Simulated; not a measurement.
**TiPbO3 (P4mm): the dielectric response by several routes**

Aim: the electronic dielectric constant of TiPbO3 (P4mm) by perturbation theory, a sum over states and the RPA step of G0W0.

Main program and level: unnamed code; linear response on LDA, plane waves, PAW.

### Step 1. Set-up

Symmetry: P4mm, No. 99, tetragonal system. The conventional cell has a = 3.899 Å, b = 3.899 Å, c = 4.150 Å, α = 90.00°, β = 90.00°, γ = 90.00°. Ti has 5 O at 1.76 to 1.98 Å nearest. Nearest to Pb lie 8 O at 2.52 to 2.80 Å. Nearest to O lie 2 Ti at 1.76 to 2.39 Å and 4 Pb at 2.80 Å. O has 2 Ti at 1.98 Å and 2 Pb at 2.52 Å nearest. Farther neighbours and most contacts between anions are not listed.

The cell and positions come from the Crystallography Open Database and are kept as given unless a step says otherwise. Spin-orbit coupling is left out unless a step names it. The default PAW set here is soft_2. Its files were made with PBE.

### Step 2. Response to a homogeneous field

The response to a uniform field gives ε∞, a yardstick for the screening that GW builds on its mesh.

This step: dielectric response by perturbation theory, LDA, plane waves, PAW.

Input file input.yaml:

```yaml
crystal:
  lattice:
    - [3.8992, 0.0, 0.0]
    - [0.0, 3.8992, 0.0]
    - [0.0, 0.0, 4.1499]
  atoms:
    - { symbol: Ti, position: [0.5, 0.5, 0.5382] }
    - { symbol: Pb, position: [0.0, 0.0, 0.0] }
    - { symbol: O, position: [0.5, 0.5, 0.113] }
    - { symbol: O, position: [0.5, 0.0, 0.615] }
    - { symbol: O, position: [0.0, 0.5, 0.615] }
kpoints:
  mp_grid: { grid: [6, 6, 6] }
hamiltonian:
  xc: lda
scf:
  occupations: { method: fixed }
dielectric: {}
```

Command:

```console
> dft run input.yaml --threads 3 --pin off --max-ram 92160MiB --backend cuda --events-out ev --progress --plain --runs-dir out --devices 1 --max-vram 13GiB  # rebuilt from the run's record
```

Numbers of over 12 decimals in the logs are rounded to 6 here.

Output:

```text
GPUs: using 1 of 1 available (devices: 1).
Engine: dft, x86_64-unknown-linux-gnu
Pseudopotentials: kind: paw
Pseudopotential: Ti, paw, valence charge 12, recommended cutoff 420 eV (normal), Ti.paw
Pseudopotential: Pb, paw, valence charge 14, recommended cutoff 420 eV (normal), Pb.paw
Pseudopotential: O, paw, valence charge 6, recommended cutoff 420 eV (normal), O.paw
Functional definition: SPW92
  exchange = slater_x
  correlation = pw_c
device memory: the entry about to start is reckoned to put 2.2 GiB on a device that reports 43.3 GiB free (of which the cap on the GPU budget leaves the run 13.0 GiB)
GPU FFT provider: cuFFT
GPU libraries: cuBLAS 13.8.2, cuFFT 12.4.0, cuSOLVER 12.3.4
Crystal: 5 atoms, lattice volume = 63.094 Å³
Basis set: ecut = 420 eV, 1261 PW (Γ), exchange–correlation on 54×54×60 points (8 copies of the dense FFT grid, shifted against one another)
Bands: 27, of which v1, the nominal top of the filled ones, is band 22 counted from 1 (21 counted from 0)
Symmetry: 8 space group operations
k-points: 80 of 216 (irreducible under 2 space group operations, time reversal used)
Non-local potential: Ti, projectors of the file, l = 0: 3, l = 1: 2, l = 2: 3, l = 3: 1
Non-local potential: Pb, projectors of the file, l = 0: 2, l = 1: 2, l = 2: 2, l = 3: 2
Non-local potential: O, projectors of the file, l = 0: 2, l = 1: 2, l = 2: 1
PAW form: soft (Blöchl's): semilocal exchange-correlation on the pseudo side does not see the compensation charge
PAW frozen core: Ti, regenerated for the run's functional, and the local potential with it (the file was generated under x = pbe(κ = 0.804, μ = 0.219515), c = pbe(β = 0.066725))
PAW frozen core: Pb, regenerated for the run's functional, and the local potential with it (the file was generated under x = pbe(κ = 0.804, μ = 0.219515), c = pbe(β = 0.066725))
PAW frozen core: O, regenerated for the run's functional, and the local potential with it (the file was generated under x = pbe(κ = 0.804, μ = 0.219515), c = pbe(β = 0.066725))
PAW one-centre angular grid: Ti, 590 points (default); XC on 64 Gauss nodes
PAW one-centre angular grid: Pb, 590 points (default); XC on 64 Gauss nodes
PAW one-centre angular grid: O, 110 points (default); XC on 64 Gauss nodes
Initial density: superposition of atomic densities (neutral atoms: chi_scale 0, normalization atom), corrected by the library's trained network
Initial wavefunctions: pseudopotential atomic-orbital guess
GPU buffer pool allocated for 21870 grid points (all kernels)
GPU transforms: local potential and band sums: pruned to the plane-wave sphere, on 27×27×27
Functional: x = slater, c = lda
SCF iter   1: F=—  HF=-15722.845138 eV  |F-HF|=—  |Δ(HF+E_count)|=         —  Δρ=2.01e-2  dr2=2.40e-1  ethr=1.77e-3  ⟨swp⟩=4.6  Hψ=8904  notcnv=0  defer=184
preconditioner: auto → Resta (q_TF=auto, 2.569 Å⁻¹)  ε∞=6.0  [insulator: Δε(μ)=1.530 eV  Ē_g=12.516 eV  n_scr=18 (ndim 8)  ℏωp=28.0 eV  f_vac=0.000  ε∞_Penn≈6.0]
SCF iter   2: F=—  HF=-15722.803132 eV  |F-HF|=—  |Δ(HF+E_count)|=   4.20e-2  Δρ=1.05e-2  dr2=5.86e-2  ethr=5.46e-4  ⟨swp⟩=2.1  Hψ=3657  notcnv=0  defer=192
SCF iter   3: F=—  HF=-15722.792495 eV  |F-HF|=—  |Δ(HF+E_count)|=   1.06e-2  Δρ=2.98e-3  dr2=4.82e-3  ethr=1.33e-4  ⟨swp⟩=2.0  Hψ=3016  notcnv=0  defer=185
SCF iter   4: F=—  HF=-15722.791080 eV  |F-HF|=—  |Δ(HF+E_count)|=   1.41e-3  Δρ=1.08e-3  dr2=5.35e-4  ethr=1.09e-5  ⟨swp⟩=2.1  Hψ=3007  notcnv=0  defer=237
SCF iter   5: F=—  HF=-15722.791000 eV  |F-HF|=—  |Δ(HF+E_count)|=   7.98e-5  Δρ=5.22e-4  dr2=1.48e-4  ethr=1.22e-6  ⟨swp⟩=2.0  Hψ=3362  notcnv=0  defer=226
SCF iter   6: F=—  HF=-15722.790952 eV  |F-HF|=—  |Δ(HF+E_count)|=   4.81e-5  Δρ=1.04e-4  dr2=4.64e-6  ethr=3.36e-7  ⟨swp⟩=2.0  Hψ=2849  notcnv=0  defer=154
SCF iter   7: F=—  HF=-15722.791068 eV  |F-HF|=—  |Δ(HF+E_count)|=   1.16e-4  Δρ=2.09e-5  dr2=2.81e-7  ethr=1.05e-8  ⟨swp⟩=2.1  Hψ=3181  notcnv=0  defer=118
SCF iter   8: F=—  HF=-15722.791068 eV  |F-HF|=—  |Δ(HF+E_count)|=   2.80e-8  Δρ=5.20e-6  dr2=2.51e-8  ethr=6.38e-10  ⟨swp⟩=2.4  Hψ=3367  notcnv=0  defer=118
SCF iter   9: F=—  HF=-15722.791068 eV  |F-HF|=—  |Δ(HF+E_count)|=   2.74e-9  Δρ=1.32e-6  dr2=1.66e-9  ethr=5.71e-11  ⟨swp⟩=2.3  Hψ=3017  notcnv=0  defer=118
SCF iter  10: F=-15722.791068 eV  HF=-15722.791068 eV  |F-HF|=4.00e-11  |Δ(HF+E_count)|=  3.49e-10  Δρ=3.05e-7  dr2=6.77e-11  ethr=1.00e-12  ⟨swp⟩=7.1  Hψ=9349  notcnv=0
SCF 1 converged in 10 iterations: F = -15722.791068 eV  dr2 = 6.77e-11
  greatest PAW one-centre occupation: 0.999 electrons in one spin orbital (limit 2), on the Ti atom at site 0 (counted from 0), in its partial waves of l = 0
the response reads at least the filled bands of the reference SCF and the lowest empty band at each k-point, and that SCF's band table does not vouch for those bands. The notice of the band table in this run's record says why
device memory: the entry about to start is reckoned to put 0.1 GiB (of the 0.1 GiB reckoned in all, the device holds 0.1 GiB already) on a device that reports 43.2 GiB free (of which the cap on the GPU budget leaves the run 13.0 GiB)
device memory: the entry about to start is reckoned to put 1.1 GiB (of the 1.1 GiB reckoned in all, the device holds 0.1 GiB already) on a device that reports 43.2 GiB free (of which the cap on the GPU budget leaves the run 13.0 GiB)
DFPT response loops at Γ: preconditioner auto → Resta (q_TF=auto, 2.569 Å⁻¹)  ε∞=5.9 (no band partly filled); β = 1.00, the filter's whole step (`scf.mixing.beta` (0.50) is not read by the response loops at its default; to damp them type it under 1.00, their step now; it binds the ground state too); Broyden in place of MSR1
── the response to a field inside a basis, on 6×6×6 k-points: an SCF that follows is theirs, and a resumed run solves both again ──
device memory: the entry about to start is reckoned to put 0.2 GiB on a device that reports 43.1 GiB free (of which the cap on the GPU budget leaves the run 12.9 GiB)
GPU FFT provider: cuFFT
GPU libraries: cuBLAS 13.8.2, cuFFT 12.4.0, cuSOLVER 12.3.4
Bands: 23, of which v1, the nominal top of the filled ones, is band 22 counted from 1 (21 counted from 0)
k-points: 18 of 216 (time reversal used)
Initial density: handed on by an earlier stage of this run
Initial wavefunctions: pseudopotential atomic-orbital guess (no wavefunctions were taken with the density)
GPU buffer pool allocated for 21870 grid points (all kernels)
GPU transforms: band sums: pruned to the plane-wave sphere, on 27×27×27
Eigensolver: Dense (18 Hₖ)
SCF iter   1: F=—  HF=-15722.791489 eV  |F-HF|=—  |Δ(HF+E_count)|=         —  Δρ=6.87e-4  dr2=5.09e-5  ethr=1.00e-1
preconditioner: auto → Resta (q_TF=auto, 2.569 Å⁻¹)  ε∞=6.9  [insulator: Δε(μ)=2.234 eV  Ē_g=11.539 eV  n_scr=18 (ndim 8)  ℏωp=28.0 eV  f_vac=0.000  ε∞_Penn≈6.9]
SCF iter   2: F=—  HF=-15722.791472 eV  |F-HF|=—  |Δ(HF+E_count)|=   1.67e-5  Δρ=3.18e-4  dr2=2.08e-5  ethr=1.16e-7
SCF iter   3: F=—  HF=-15722.791469 eV  |F-HF|=—  |Δ(HF+E_count)|=   3.17e-6  Δρ=1.63e-4  dr2=5.31e-6  ethr=4.72e-8
SCF iter   4: F=—  HF=-15722.791468 eV  |F-HF|=—  |Δ(HF+E_count)|=   1.11e-6  Δρ=2.95e-5  dr2=3.27e-7  ethr=1.21e-8
SCF iter   5: F=-15722.791468 eV  HF=-15722.791468 eV  |F-HF|=4.66e-8  |Δ(HF+E_count)|=   5.70e-8  Δρ=9.68e-6  dr2=5.18e-8  ethr=7.42e-10
SCF 1 converged in 5 iterations: F = -15722.791468 eV  dr2 = 5.18e-8
device memory: the entry about to start is reckoned to put 0.1 GiB on a device that reports 43.1 GiB free (of which the cap on the GPU budget leaves the run 12.9 GiB)
device memory: the entry about to start is reckoned to put 1.2 GiB on a device that reports 43.0 GiB free (of which the cap on the GPU budget leaves the run 12.9 GiB)
DFPT response loops at Γ: preconditioner auto → none (the input reference at scf.mixing.eps_inf says where Resta's filter doesn't serve); β = 0.50; Broyden in place of MSR1
SCF converged after 10 iterations
Free energy (F): -15722.791068 eV
Harris-Foulkes:  -15722.791068 eV  (|F-HF|=4.00e-11)
Internal energy: -15722.791068 eV  (E = F + TS)
E sigma→0 (E₀):  -15722.791068 eV
Fermi energy:    10.000709 eV
--- Per-component energies (eV) ---
  E_band       = -186.068285
  E_kinetic    = 1081.609285
  E_local      = -2690.626528  (includes V_loc(G=0)·N_el)
  E_nonlocal   = 510.913021
  E_hartree    = 1029.106422
  E_xc         = -535.561638
  E_vxc        = -537.590921  (∫ρ·V_xc dr)
  E_paw        = -11536.747964  (= ΣΔE_a)
  E_vpaw       = -608.593442  (= ΣTr[D̂ρ^β])
  E_aug_tail   = 0.007621  (compensation charges beyond the density's cutoff)
  E_ewald      = -3582.030289
  E_core_change = 0.539001  (= ΣΔE_core)
  E_smearing   = -0.000000  (= −TS)
  E_closure    = 0.000000  (closes the sum)
  Σ components = -15722.791068   (vs F -15722.791068, Δ=0.00e0)
--- Band table (eV; the first three rows and the last of 80) ---
  k-point 0: bands = [... 18 lower, 8.1504, 8.2202, 8.6373, 8.6373, 11.7025, 12.7879, 12.7879, 14.2439, ... 1 higher]
  k-point 1: bands = [... 18 lower, 8.1109, 8.1251, 8.6842, 8.6842, 11.7020, 12.9981, 12.9981, 14.2470, ... 1 higher]
  k-point 2: bands = [... 18 lower, 8.0343, 8.7532, 8.7532, 8.9023, 11.7010, 13.4264, 13.4264, 13.5619, ... 1 higher]
  k-point 79: bands = [... 18 lower, 5.9869, 9.2733, 9.2733, 9.4810, 13.4251, 13.4251, 13.7153, 16.5268, ... 1 higher]
--- Dielectric response (ions clamped): 3 representative field directions + reference, inside a basis on a mesh of 216 k-points (Σ response iterations 21) ---
  ε∞ (high-frequency dielectric tensor):
        7.384402     0.000000     0.000000
        0.000000     7.384402     0.000000
        0.000000     0.000000     6.808851
  Born effective charges Z* (e; rows j = field, columns β = displacement):
    site 0:
         6.15548    0.00000   -0.00000
         0.00000    6.15548    0.00000
        -0.00000    0.00000    5.24086
    site 1:
         3.72702    0.00000    0.00000
         0.00000    3.72702    0.00000
         0.00000    0.00000    3.47317
    site 2:
        -2.08981    0.00000    0.00000
         0.00000   -2.08981    0.00000
         0.00000    0.00000   -4.47706
    site 3:
        -2.65380    0.00000    0.00000
         0.00000   -5.13890    0.00000
         0.00000    0.00000   -2.11849
    site 4:
        -5.13890    0.00000   -0.00000
         0.00000   -2.65380    0.00000
        -0.00000    0.00000   -2.11849
  Z* charge neutrality: 7.705e-3 e pre-enforcement
  solved inside a basis spanned on kpoints, on 6×6×6 k-points, its susceptibility summed on 10×10×10: ε∞ is read to err by 2.5e-2, Z* by 4.0e-2 e (field_mesh: kpoints solves on kpoints); Z* is corrected for what the basis lacks
```

Wall time 16 s (1 × NVIDIA H100 80GB HBM3 (shared by 6 runs) with 3 threads of AMD EPYC 7R13 (Zen 3), shared host); peak memory 1.5 GiB.

The column dr2 measures how far the density is from self-consistency, as an energy; F and HF (Harris–Foulkes) agree once it is small.

This step gave:

| Quantity | Value |
| --- | --- |
| stated error of ε∞ | 0.025 |

One over ε∞ averages 0.14, under the quarter of exact exchange in PBE0, which by this rule of thumb may open the gap too far.

High-frequency dielectric tensor:

```
7.38 0.00 0.00
0.00 7.38 0.00
0.00 0.00 6.81
```

Born effective charge (e), principal values of the symmetric part by kind of site:

```tsv
atom	atoms with these values	low	middle	high	mean
Ti1	1	5.24	6.16	6.16	5.85
Pb2	1	3.47	3.73	3.73	3.64
O3	1	-4.48	-2.09	-2.09	-2.89
O4	2	-5.14	-2.65	-2.12	-3.30
```

In full for Ti1:

```
6.16 0.00 0.00
0.00 6.16 0.00
0.00 0.00 5.24
```

### Step 3. Independent-particle spectrum

The independent-particle spectrum shows where the oscillator strength lies, before excitons and local fields.

This step: independent-particle optics on LDA, plane waves, PAW.

input.yaml, as its differences from that of step 2:

```diff
@@ -17,2 +17,4 @@
   occupations: { method: fixed }
-dielectric: {}
+  n_extra_bands: 43
+output:
+  optics: { e_range: [0, 25], de: 0.1, sigma: 0.2 }
```

Output:

```text
[...]
GPUs: using 1 of 1 available (devices: 1).
[...]
GPU FFT provider: cuFFT
GPU libraries: cuBLAS 13.8.2, cuFFT 12.4.0, cuSOLVER 12.3.4
Crystal: 5 atoms, lattice volume = 63.094 Å³
Basis set: ecut = 420 eV, 1261 PW (Γ)
Bands: 65, of which v1, the nominal top of the filled ones, is band 22 counted from 1 (21 counted from 0)
Symmetry: 8 space group operations
[...]
k-points: 40 of 216 (time reversal used)
[...]
GPU buffer pool allocated for 21870 grid points (all kernels)
[...]
SCF iter   1: F=—  HF=-15722.845245 eV  |F-HF|=—  |Δ(HF+E_count)|=         —  Δρ=2.00e-2  dr2=2.40e-1  ethr=1.77e-3  ⟨swp⟩=4.0  Hψ=9171  notcnv=0  defer=1586
[...]
SCF iter  10: F=-15722.791068 eV  HF=-15722.791068 eV  |F-HF|=3.64e-12  |Δ(HF+E_count)|=    0.00e0  Δρ=1.21e-7  dr2=8.29e-12  ethr=1.00e-12  ⟨swp⟩=15.2  Hψ=23311  notcnv=0
SCF 1 converged in 10 iterations: F = -15722.791068 eV  dr2 = 8.29e-12
[...]
Optics k sum: 0 of 40 k-points
Optics k sum: 2 of 40 k-points
[...]
Optics k sum: 40 of 40 k-points
[...]
SCF converged after 10 iterations
Free energy (F): -15722.791068 eV
[...]
Internal energy: -15722.791068 eV  (E = F + TS)
E sigma→0 (E₀):  -15722.791068 eV
Fermi energy:    10.000709 eV
[...]
--- Band table (eV; the first three rows and the last of 40) ---
  k-point 0: bands = [... 18 lower, 8.1504, 8.2202, 8.6374, 8.6374, 11.7025, 12.7879, 12.7879, 14.2439, ... 39 higher]
  k-point 1: bands = [... 18 lower, 8.1109, 8.1251, 8.6842, 8.6842, 11.7020, 12.9981, 12.9981, 14.2470, ... 39 higher]
  k-point 2: bands = [... 18 lower, 8.0343, 8.7532, 8.7532, 8.9023, 11.7010, 13.4264, 13.4264, 13.5619, ... 39 higher]
  k-point 39: bands = [... 18 lower, 5.9869, 9.2733, 9.2733, 9.4810, 13.4251, 13.4251, 13.7153, 16.5268, ... 39 higher]
```

It took 16 s on 1 × NVIDIA H100 80GB HBM3 (shared by 6 runs) with 3 threads; peak memory 1.5 GiB; 30 s of CPU time.

This step gave:

```
ε∞ without local fields (xx, yy, zz)                                   : 7.801, 7.801, 7.631
electrons in the f-sum (xx, yy, zz)                                    : 33.00, 33.00, 33.13
bands in the explicit sum (the static value is completed to all bands) : 65
```

The sum gives ε∞ = 7.80 and 7.63 without local fields.

(Part 1 of 2 ends here.)

[Paths, hosts, dates, memory and timing lines, banners, echoed tables and standing remarks are left out of the program output.]

[Logs are printed without paths, hosts, clocks, repeated set-up lines and the standing remarks that a program may print on its own settings, such as how far it seeks lower states.]

[Runs of the session that timed out or met a known fault of the program may be left out.]

[Cells called generated may have been cut or substituted from an entry of the Crystallography Open Database or the Materials Project.]

[Hosts, paths, dates, database ids (printed as entryN), source tags and the programs' standing remarks are cut or masked in the printed files.]
